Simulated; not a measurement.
## Surface bands of Al(100), 15 layers

Wanted: the surface levels of Al(100), 15 layers, and its levels against the vacuum.

Program: an electronic-structure code. Level of theory: plane-wave DFT, PBE, built-in PAW. Results are calculated unless marked as measured.

**What experiment says.**

For Al (clean (100) face, a compiled value), “Properties of real metallic surfaces: Effects of density functional semilocality and van der Waals nonlocality” (2017, arxiv:1702.08515) quotes earlier work: work function (clean (100) face, a compiled value) 4.32 eV.

## (1) The starting structure

The cell holds 15 atoms: 15 Al. Cell: a = 2.864 Å, b = 2.864 Å, c = 46.350 Å, α = 90.0°, β = 90.0°, γ = 90.0°. Vacuum lies along c.

Coordinates:

```cif
data_structure
_symmetry_space_group_name_H-M 'P 1'
_symmetry_Int_Tables_number 1
_cell_length_a 2.8638
_cell_length_b 2.8638
_cell_length_c 46.3500
_cell_angle_alpha 90.000
_cell_angle_beta 90.000
_cell_angle_gamma 90.000
_cell_volume 380.13
loop_
_atom_site_label
_atom_site_type_symbol
_atom_site_fract_x
_atom_site_fract_y
_atom_site_fract_z
_atom_site_occupancy
Al1 Al 0.00000 0.00000 0.19417 1
Al2 Al 0.50000 0.50000 0.23786 1
Al3 Al 0.00000 0.00000 0.28155 1
Al4 Al 0.50000 0.50000 0.32524 1
Al5 Al 0.00000 0.00000 0.36893 1
Al6 Al 0.50000 0.50000 0.41262 1
Al7 Al 0.00000 0.00000 0.45631 1
Al8 Al 0.50000 0.50000 0.50000 1
Al9 Al 0.00000 0.00000 0.54369 1
Al10 Al 0.50000 0.50000 0.58738 1
Al11 Al 0.00000 0.00000 0.63107 1
Al12 Al 0.50000 0.50000 0.67476 1
Al13 Al 0.00000 0.00000 0.71845 1
Al14 Al 0.50000 0.50000 0.76214 1
Al15 Al 0.00000 0.00000 0.80583 1
```

## (2) Relaxation

The structure is relaxed first, because levels and dipoles at a surface follow the positions of the outer atoms.

input.yaml

```yaml
crystal:
  lattice:
    - [2.8637824638, 0.0, 0.0]
    - [0.0, 2.8637824638, 0.0]
    - [0.0, 0.0, 46.35]
  atoms:
    - { symbol: Al, position: [0.0, 0.0, 0.1941747573] }
    - { symbol: Al, position: [0.5, 0.5, 0.2378640777] }
    - { symbol: Al, position: [0.0, 0.0, 0.2815533981] }
    - { symbol: Al, position: [0.5, 0.5, 0.3252427184] }
    - { symbol: Al, position: [0.0, 0.0, 0.3689320388] }
    - { symbol: Al, position: [0.5, 0.5, 0.4126213592] }
    - { symbol: Al, position: [0.0, 0.0, 0.4563106796] }
    - { symbol: Al, position: [0.5, 0.5, 0.5] }
    - { symbol: Al, position: [0.0, 0.0, 0.5436893204] }
    - { symbol: Al, position: [0.5, 0.5, 0.5873786408] }
    - { symbol: Al, position: [0.0, 0.0, 0.6310679612] }
    - { symbol: Al, position: [0.5, 0.5, 0.6747572816] }
    - { symbol: Al, position: [0.0, 0.0, 0.7184466019] }
    - { symbol: Al, position: [0.5, 0.5, 0.7621359223] }
    - { symbol: Al, position: [0.0, 0.0, 0.8058252427] }
kpoints:
  mp_grid: { grid: [14, 14, 1] }
hamiltonian:
  xc: pbe
scf:
  occupations: { method: fermi_dirac, width: 0.1 }
  convergence: { dr2_threshold: 1.0e-08 }
efield:
  axis: 3
  dipole_correction: true
  ramp_position: 0.97
  ramp_width: 0.06
relax:
  f_tol: 0.01
  max_steps: 60
  constraints: [{ sites: [3, 4, 5, 6, 7, 8, 9, 10, 11] }]
output:
  write_potential: true
  write_density: true
  volumetric_format: npy
```

Launch:

```sh
$ dft run input.yaml --threads 2 --pin off --max-ram 3072MiB --backend cpu --events-out ev --progress --plain --runs-dir out
```

Numbers of over 12 decimals in the logs are rounded to 6 here.

Output:

```text
Engine: dft, x86_64-unknown-linux-gnu
Pseudopotentials: kind: paw
Pseudopotential: Al, paw, valence charge 3, recommended cutoff 420 eV (normal), Al.paw
Functional definition: PBE
  parameter kappa = 0.804
  parameter beta = 0.066725
  exchange = pbe_x(kappa = kappa, mu = beta*pi^2/3)
  correlation = pbe_c(beta = beta)
Crystal: 15 atoms, lattice volume = 380.128 Å³
Basis set: ecut = 420 eV, 7431 PW (Γ), exchange–correlation on 40×40×640 points (8 copies of the dense FFT grid, shifted against one another)
Bands: 38, of which v1, the nominal top of the filled ones, is band 23 counted from 1 (22 counted from 0)
Symmetry: 8 space group operations
k-points: 36 of 196
Non-local potential: Al, projectors of the file, l = 0: 2, l = 1: 2, l = 2: 1
PAW form: soft (Blöchl's): semilocal exchange-correlation on the pseudo side does not see the compensation charge
PAW one-centre angular grid: Al, 110 points (default); XC on 64 Gauss nodes
Initial density: superposition of atomic densities (neutral atoms: chi_scale 0, normalization atom), corrected by the library's trained network
Initial wavefunctions: pseudopotential atomic-orbital guess
Functional: x = pbe(κ = 0.804, μ = 0.219515), c = pbe(β = 0.066725)
SCF iter   1: F=—  HF=-8061.670585 eV  |F-HF|=—  |Δ(HF+E_count)|=         —  Δρ=1.84e-3  dr2=2.13e0  ethr=1.77e-3  p=0.000 e·Å  D=8.97e-14 V/Å  ΔV_dip=-0.00 eV  dr2_dipole=1.02e-7  V_vac-E_F(+/−)=4.03/4.03 eV  ⟨swp⟩=11.7  Hψ=8934  notcnv=0  defer=25
efield: sawtooth ramp at fractional position 0.9700 (set: `efield.ramp_position`, or a place that a band, a saddle search or an elastic batch's reference lends), width 0.0600; the density the first Hamiltonian is built on has a dipole p = 0.000 e·Å; the dipole correction subtracts the counter field D = 8.97e-14 V/Å, which shifts the + side's vacuum level by -0.00 eV against the − side's; the planar-averaged density in the ramp window peaks in size at 2.3e-5 e/Å³
preconditioner: auto → LDOS  [metal: Δε(μ)=0.001 eV  Ē_g=6.858 eV  σ=0.100 eV  W_gap=0.00  n_scr=28 (ndim 8)  ℏωp=12.8 eV  f_vac=0.292  D(μ)=6.12/eV (n_scr^D=24)  β→1.0]
SCF iter   2: F=—  HF=-8061.651095 eV  |F-HF|=—  |Δ(HF+E_count)|=   1.95e-2  Δρ=3.49e-4  dr2=1.61e-2  ethr=1.77e-3  p=-0.000 e·Å  D=-1.19e-5 V/Å  ΔV_dip=0.00 eV  dr2_dipole=1.97e-7  V_vac-E_F(+/−)=4.30/4.30 eV  ⟨swp⟩=1.4  Hψ=1691  notcnv=0  defer=40
SCF iter   3: F=—  HF=-8061.651203 eV  |F-HF|=—  |Δ(HF+E_count)|=   1.07e-4  Δρ=6.09e-5  dr2=1.21e-4  ethr=3.57e-5  p=-0.000 e·Å  D=-1.12e-7 V/Å  ΔV_dip=0.00 eV  dr2_dipole=3.58e-9  V_vac-E_F(+/−)=4.27/4.27 eV  ⟨swp⟩=1.5  Hψ=1419  notcnv=0  defer=46
SCF iter   4: F=—  HF=-8061.651247 eV  |F-HF|=—  |Δ(HF+E_count)|=   4.41e-5  Δρ=1.55e-5  dr2=2.93e-6  ethr=2.69e-7  p=0.000 e·Å  D=7.56e-8 V/Å  ΔV_dip=-0.00 eV  dr2_dipole=4.57e-11  V_vac-E_F(+/−)=4.27/4.27 eV  ⟨swp⟩=2.9  Hψ=2456  notcnv=0  defer=46
SCF iter   5: F=—  HF=-8061.652389 eV  |F-HF|=—  |Δ(HF+E_count)|=   1.14e-3  Δρ=3.91e-6  dr2=1.73e-7  ethr=6.52e-9  p=-0.000 e·Å  D=-2.95e-8 V/Å  ΔV_dip=0.00 eV  dr2_dipole=8.15e-14  V_vac-E_F(+/−)=4.27/4.27 eV  ⟨swp⟩=2.7  Hψ=2478  notcnv=0  defer=46
SCF iter   6: F=—  HF=-8061.652389 eV  |F-HF|=—  |Δ(HF+E_count)|=   2.74e-8  Δρ=1.29e-6  dr2=2.46e-8  ethr=3.84e-10  p=0.000 e·Å  D=8.24e-9 V/Å  ΔV_dip=-0.00 eV  dr2_dipole=2.81e-14  V_vac-E_F(+/−)=4.27/4.27 eV  ⟨swp⟩=2.5  Hψ=2326  notcnv=0  defer=46
SCF iter   7: F=-8061.652389 eV  HF=-8061.652389 eV  |F-HF|=8.43e-10  |Δ(HF+E_count)|=   1.82e-8  Δρ=2.08e-7  dr2=2.58e-10  ethr=2.22e-11  p=-0.000 e·Å  D=-8.62e-10 V/Å  ΔV_dip=0.00 eV  dr2_dipole=1.05e-15  V_vac-E_F(+/−)=4.27/4.27 eV  ⟨swp⟩=9.9  Hψ=8573  notcnv=0
SCF 1 converged in 7 iterations: F = -8061.652389 eV  dr2 = 2.58e-10
  greatest PAW one-centre occupation: 0.478 electrons in one spin orbital (limit 2), on the Al atom at site 0 (counted from 0), in its partial waves of l = 0
relax step   1: F+E_penalty+E_count = -8061.65238943 eV  Δ(F+E_penalty+E_count) = +0.000e0 eV  max|allowed force component| = 6.634e-2 eV/Å  Δτ_max = 0.0000 Å  (7 SCF iters, accepted)
Initial density: handed on by an earlier stage of this run
Initial wavefunctions: those handed on with the density
iter 1 solved again at ethr=6.99e-5 eV; its pass at ethr=3.10e-3 eV (dr2=3.15e-2 eV) is discarded
SCF iter   1: F=—  HF=-8061.654924 eV  |F-HF|=—  |Δ(HF+E_count)|=         —  Δρ=5.15e-4  dr2=2.95e-2  ethr=6.99e-5  p=-0.000 e·Å  D=-8.62e-10 V/Å  ΔV_dip=0.00 eV  dr2_dipole=1.54e-11  V_vac-E_F(+/−)=4.26/4.26 eV  ⟨swp⟩=1.0  Hψ=3929  notcnv=0  defer=104
efield: sawtooth ramp at fractional position 0.9700 (set: `efield.ramp_position`, or a place that a band, a saddle search or an elastic batch's reference lends), width 0.0600; the density the first Hamiltonian is built on has a dipole p = -0.000 e·Å; the dipole correction subtracts the counter field D = -8.62e-10 V/Å, which shifts the + side's vacuum level by +0.00 eV against the − side's; the planar-averaged density in the ramp window peaks in size at 1.4e-7 e/Å³
preconditioner: auto → LDOS  [metal: Δε(μ)=0.018 eV  Ē_g=6.856 eV  σ=0.100 eV  W_gap=0.05  n_scr=28 (ndim 8)  ℏωp=12.8 eV  f_vac=0.290  D(μ)=6.01/eV (n_scr^D=24)  β→1.0]
SCF iter   2: F=—  HF=-8061.653484 eV  |F-HF|=—  |Δ(HF+E_count)|=   1.44e-3  Δρ=2.13e-4  dr2=4.55e-4  ethr=6.55e-5  p=-0.000 e·Å  D=-2.53e-7 V/Å  ΔV_dip=0.00 eV  dr2_dipole=3.73e-11  V_vac-E_F(+/−)=4.27/4.27 eV  ⟨swp⟩=1.4  Hψ=1373  notcnv=0  defer=104
SCF iter   3: F=—  HF=-8061.653412 eV  |F-HF|=—  |Δ(HF+E_count)|=   7.22e-5  Δρ=4.16e-5  dr2=4.06e-5  ethr=1.01e-6  p=-0.000 e·Å  D=-3.18e-7 V/Å  ΔV_dip=0.00 eV  dr2_dipole=4.30e-11  V_vac-E_F(+/−)=4.25/4.25 eV  ⟨swp⟩=2.6  Hψ=2368  notcnv=0  defer=104
SCF iter   4: F=—  HF=-8061.654509 eV  |F-HF|=—  |Δ(HF+E_count)|=   1.10e-3  Δρ=9.93e-6  dr2=8.94e-7  ethr=9.01e-8  p=-0.000 e·Å  D=-1.26e-7 V/Å  ΔV_dip=0.00 eV  dr2_dipole=4.09e-13  V_vac-E_F(+/−)=4.25/4.25 eV  ⟨swp⟩=2.5  Hψ=1869  notcnv=0  defer=104
SCF iter   5: F=—  HF=-8061.654507 eV  |F-HF|=—  |Δ(HF+E_count)|=   1.99e-6  Δρ=2.00e-6  dr2=4.64e-8  ethr=1.99e-9  p=-0.000 e·Å  D=-1.53e-8 V/Å  ΔV_dip=0.00 eV  dr2_dipole=7.97e-15  V_vac-E_F(+/−)=4.25/4.25 eV  ⟨swp⟩=2.4  Hψ=2269  notcnv=0  defer=104
SCF iter   6: F=-8061.654507 eV  HF=-8061.654507 eV  |F-HF|=3.34e-9  |Δ(HF+E_count)|=   3.45e-8  Δρ=5.28e-7  dr2=2.31e-9  ethr=2.22e-11  p=-0.000 e·Å  D=-1.33e-8 V/Å  ΔV_dip=0.00 eV  dr2_dipole=1.55e-14  V_vac-E_F(+/−)=4.25/4.25 eV  ⟨swp⟩=10.1  Hψ=8841  notcnv=0
SCF 2 converged in 6 iterations: F = -8061.654507 eV  dr2 = 2.31e-9
relax step   2: F+E_penalty+E_count = -8061.65450675 eV  Δ(F+E_penalty+E_count) = -2.117e-3 eV  max|allowed force component| = 1.838e-2 eV/Å  Δτ_max = 0.0216 Å  (6 SCF iters, accepted)
SCF iter   1: F=—  HF=-8061.653644 eV  |F-HF|=—  |Δ(HF+E_count)|=         —  Δρ=1.13e-4  dr2=1.41e-3  ethr=3.25e-5  p=-0.000 e·Å  D=-1.33e-8 V/Å  ΔV_dip=0.00 eV  dr2_dipole=1.28e-12  V_vac-E_F(+/−)=4.25/4.25 eV  ⟨swp⟩=2.6  Hψ=2708  notcnv=0  defer=104
efield: sawtooth ramp at fractional position 0.9700 (set: `efield.ramp_position`, or a place that a band, a saddle search or an elastic batch's reference lends), width 0.0600; the density the first Hamiltonian is built on has a dipole p = -0.000 e·Å; the dipole correction subtracts the counter field D = -1.33e-8 V/Å, which shifts the + side's vacuum level by +0.00 eV against the − side's; the planar-averaged density in the ramp window peaks in size at 2.2e-7 e/Å³
preconditioner: auto → LDOS  [metal: Δε(μ)=0.026 eV  Ē_g=6.858 eV  σ=0.100 eV  W_gap=0.07  n_scr=28 (ndim 8)  ℏωp=12.8 eV  f_vac=0.291  D(μ)=6.04/eV (n_scr^D=24)  β→1.0]
SCF iter   2: F=—  HF=-8061.653579 eV  |F-HF|=—  |Δ(HF+E_count)|=   6.52e-5  Δρ=4.75e-5  dr2=2.05e-5  ethr=3.12e-6  p=-0.000 e·Å  D=-5.98e-8 V/Å  ΔV_dip=0.00 eV  dr2_dipole=7.94e-12  V_vac-E_F(+/−)=4.25/4.25 eV  ⟨swp⟩=1.2  Hψ=1683  notcnv=0  defer=104
SCF iter   3: F=—  HF=-8061.654689 eV  |F-HF|=—  |Δ(HF+E_count)|=   1.11e-3  Δρ=9.04e-6  dr2=1.70e-6  ethr=4.56e-8  p=0.000 e·Å  D=1.11e-7 V/Å  ΔV_dip=-0.00 eV  dr2_dipole=2.14e-11  V_vac-E_F(+/−)=4.26/4.26 eV  ⟨swp⟩=2.8  Hψ=2641  notcnv=0  defer=104
SCF iter   4: F=—  HF=-8061.654686 eV  |F-HF|=—  |Δ(HF+E_count)|=   2.65e-6  Δρ=2.01e-6  dr2=3.94e-8  ethr=3.79e-9  p=0.000 e·Å  D=5.35e-8 V/Å  ΔV_dip=-0.00 eV  dr2_dipole=5.17e-12  V_vac-E_F(+/−)=4.26/4.26 eV  ⟨swp⟩=2.3  Hψ=1822  notcnv=0  defer=104
SCF iter   5: F=-8061.654686 eV  HF=-8061.654686 eV  |F-HF|=3.09e-9  |Δ(HF+E_count)|=   2.43e-8  Δρ=4.24e-7  dr2=1.82e-9  ethr=2.22e-11  p=0.000 e·Å  D=9.08e-9 V/Å  ΔV_dip=-0.00 eV  dr2_dipole=4.78e-14  V_vac-E_F(+/−)=4.26/4.26 eV  ⟨swp⟩=10.0  Hψ=8909  notcnv=0
SCF 3 converged in 5 iterations: F = -8061.654686 eV  dr2 = 1.82e-9
relax step   3: F+E_penalty+E_count = -8061.65468611 eV  Δ(F+E_penalty+E_count) = -1.794e-4 eV  max|allowed force component| = 1.195e-4 eV/Å  Δτ_max = 0.0051 Å  (5 SCF iters, accepted)
NSCF: frozen V_eff on 36 k-points
the search or the solves at the SCF's close seem to have found levels that the self-consistency loop had missed (the run counts 6). By its estimate they hold under 1e-12 electrons; where the run keeps them, the occupations were computed again with them
WARN: The output density's exchange-correlation potential varies sharply where the density is thin. Do not read a vacuum level from v_tot or v_xc, or from such a field of the output density. On a cell that repeats whose density bears no net charge and no dipole along the vacuum's axis use v_es (v_loc + v_h of the components); under efield.dipole_correction with no amplitude use v_es + v_field, which holds any externa [...]
SCF converged after 5 iterations
Free energy (F): -8061.654686 eV
Harris-Foulkes:  -8061.654686 eV  (|F-HF|=3.09e-9)
Internal energy: -8061.452692 eV  (E = F + TS)
E sigma→0 (E₀):  -8061.553689 eV
Entropy (-TS):   -0.201994 eV (-13.466 meV/atom)
Fermi energy:    3.719130 eV
Dipole field:    D = 0.000000 V/Å  (p = 0.000000 e·Å, saw-weighted, corrected)
Work function:   Φ+ = 4.2557 eV   Φ− = 4.2557 eV
Levels:          The Fermi level and band energies are counted from a zero that moves with the ramp; work functions are not
--- Per-component energies (eV) ---
  E_band       = -26.201410
  E_kinetic    = 335.025530
  E_local      = -20345.695011  (includes V_loc(G=0)·N_el)
  E_nonlocal   = 155.185660
  E_hartree    = 10156.724446
  E_xc         = -592.405727
  E_vxc        = -429.556755  (∫ρ·V_xc dr)
  E_paw        = -7009.678509  (= ΣΔE_a)
  E_vpaw       = -54.606204  (= ΣTr[D̂ρ^β])
  E_aug_tail   = -0.000033  (compensation charges beyond the density's cutoff)
  E_efield     = 0.000000  (sawtooth field / dipole correction)
  E_vefield    = 0.000000  (∫n·V_field dr)
  E_ewald      = 9239.390952
  E_smearing   = -0.201994  (= −TS)
  E_closure    = -0.000000  (closes the sum)
  Σ components = -8061.654686   (vs F -8061.654686, Δ=0.00e0)
--- Forces (eV/Å), atoms counted from 1 ---
  atom   1  Al    -0.00000000     0.00000000    -0.00000323
  atom   2  Al    -0.00000000     0.00000000    -0.00006159
  atom   3  Al     0.00000000     0.00000000    -0.00011951
  atom   4  Al    -0.00000000     0.00000000     0.07281966
  atom   5  Al     0.00000000     0.00000000    -0.03716383
  atom   6  Al    -0.00000000     0.00000000     0.01020101
  atom   7  Al     0.00000000     0.00000000    -0.01378813
  atom   8  Al     0.00000000     0.00000000    -0.00000013
  atom   9  Al    -0.00000000     0.00000000     0.01378823
  atom  10  Al    -0.00000000     0.00000000    -0.01020102
  atom  11  Al     0.00000000     0.00000000     0.03716380
  atom  12  Al    -0.00000000     0.00000000    -0.07281961
  atom  13  Al     0.00000000     0.00000000     0.00011942
  atom  14  Al     0.00000000     0.00000000     0.00006154
  atom  15  Al    -0.00000000     0.00000000     0.00000331
  max |Σ_I F_I| component: 8.11e-8 eV/Å
--- Band table (eV; the first three rows and the last of 36) ---
  k-point 0: bands = [... 19 lower, 6.0639, 6.9860, 7.6582, 7.9565, 8.7160, 8.7809, 8.9812, 9.0926, ... 11 higher]
  k-point 1: bands = [... 19 lower, 6.1447, 7.0662, 7.2945, 7.3999, 7.5845, 7.7195, 7.8656, 8.0176, ... 11 higher]
  k-point 2: bands = [... 19 lower, 5.3333, 5.4514, 5.7015, 5.8083, 6.1616, 6.4418, 6.5707, 6.9926, ... 11 higher]
  k-point 35: bands = [... 19 lower, 2.5338, 2.6969, 2.7415, 3.0021, 3.0502, 3.0502, 3.0896, 3.3460, ... 11 higher]
--- Relaxed structure (3 steps of the walk, 3 accepted, 0 SCFs on fresh bases) ---
  F+E_penalty+E_count = -8061.65468611 eV   max|allowed force component| = 1.195e-4 eV/Å
  atoms:
    - { symbol: Al, position: [0.0, 0.0, 0.193818] }
    - { symbol: Al, position: [0.5, 0.5, 0.238045] }
    - { symbol: Al, position: [0, 0.0, 0.281869] }
    - { symbol: Al, position: [0.5, 0.5, 0.325243] }
    - { symbol: Al, position: [0.0, 0.0, 0.3689320388] }
    - { symbol: Al, position: [0.5, 0.5, 0.4126213592] }
    - { symbol: Al, position: [0.0, 0.0, 0.4563106796] }
    - { symbol: Al, position: [0.5, 0.5, 0.500000] }
    - { symbol: Al, position: [0.0, 0.0, 0.5436893204] }
    - { symbol: Al, position: [0.5, 0.5, 0.5873786408] }
    - { symbol: Al, position: [0.0, 0.0, 0.631068] }
    - { symbol: Al, position: [0.5, 0.5, 0.6747572816] }
    - { symbol: Al, position: [0, 0.0, 0.718131] }
    - { symbol: Al, position: [0.5, 0.5, 0.761955] }
    - { symbol: Al, position: [0, 0.0, 0.806182] }
```

Wall time 85 s (2 threads of AMD EPYC 7R43, shared host); peak memory 0.78 GiB; 2.7 min of CPU time.

The steps of the relaxation:

```csv
step,energy less that of the first step (eV),largest force component (eV/Å)
1,0.0000,0.0663
2,-0.0021,0.0184
3,-0.0023,0.0001
```

The run keeps the 8 symmetry operations that it works with, so distortions that break them were not tested.

The atoms that moved most (Å):

```csv
atom,dx,dy,dz,length
Al1,0.000,0.000,-0.017,0.017
Al15,0.000,0.000,0.017,0.017
Al13,0.000,0.000,-0.015,0.015
Al3,0.000,0.000,0.015,0.015
Al14,0.000,0.000,-0.008,0.008
Al2,0.000,0.000,0.008,0.008
```

This step gave:

| Item | Value |
| --- | --- |
| energy at zero smearing | -8061.5537 eV |
| work function, upper face | 4.256 eV |

The relaxation took 3 steps and lowered the energy by 0.0023 eV; the largest force on the free atoms ends at 1.2e-4 eV/Å.

The work function of the upper face is 4.26 eV.

(Part 1 of 2 ends here.)

[Logs are printed without paths, hosts, clocks, repeated set-up lines and the standing remarks that a program may print on its own settings, such as how far it seeks lower states.]

[Hosts, paths, dates, database ids (printed as entryN), source tags and the programs' standing remarks are cut or masked in the printed files.]

[Maps of the electrostatic potential energy from the program leave out the sawtooth potential of an applied field or a dipole correction, so their vacuum need not be flat; planar profiles and work functions include it.]
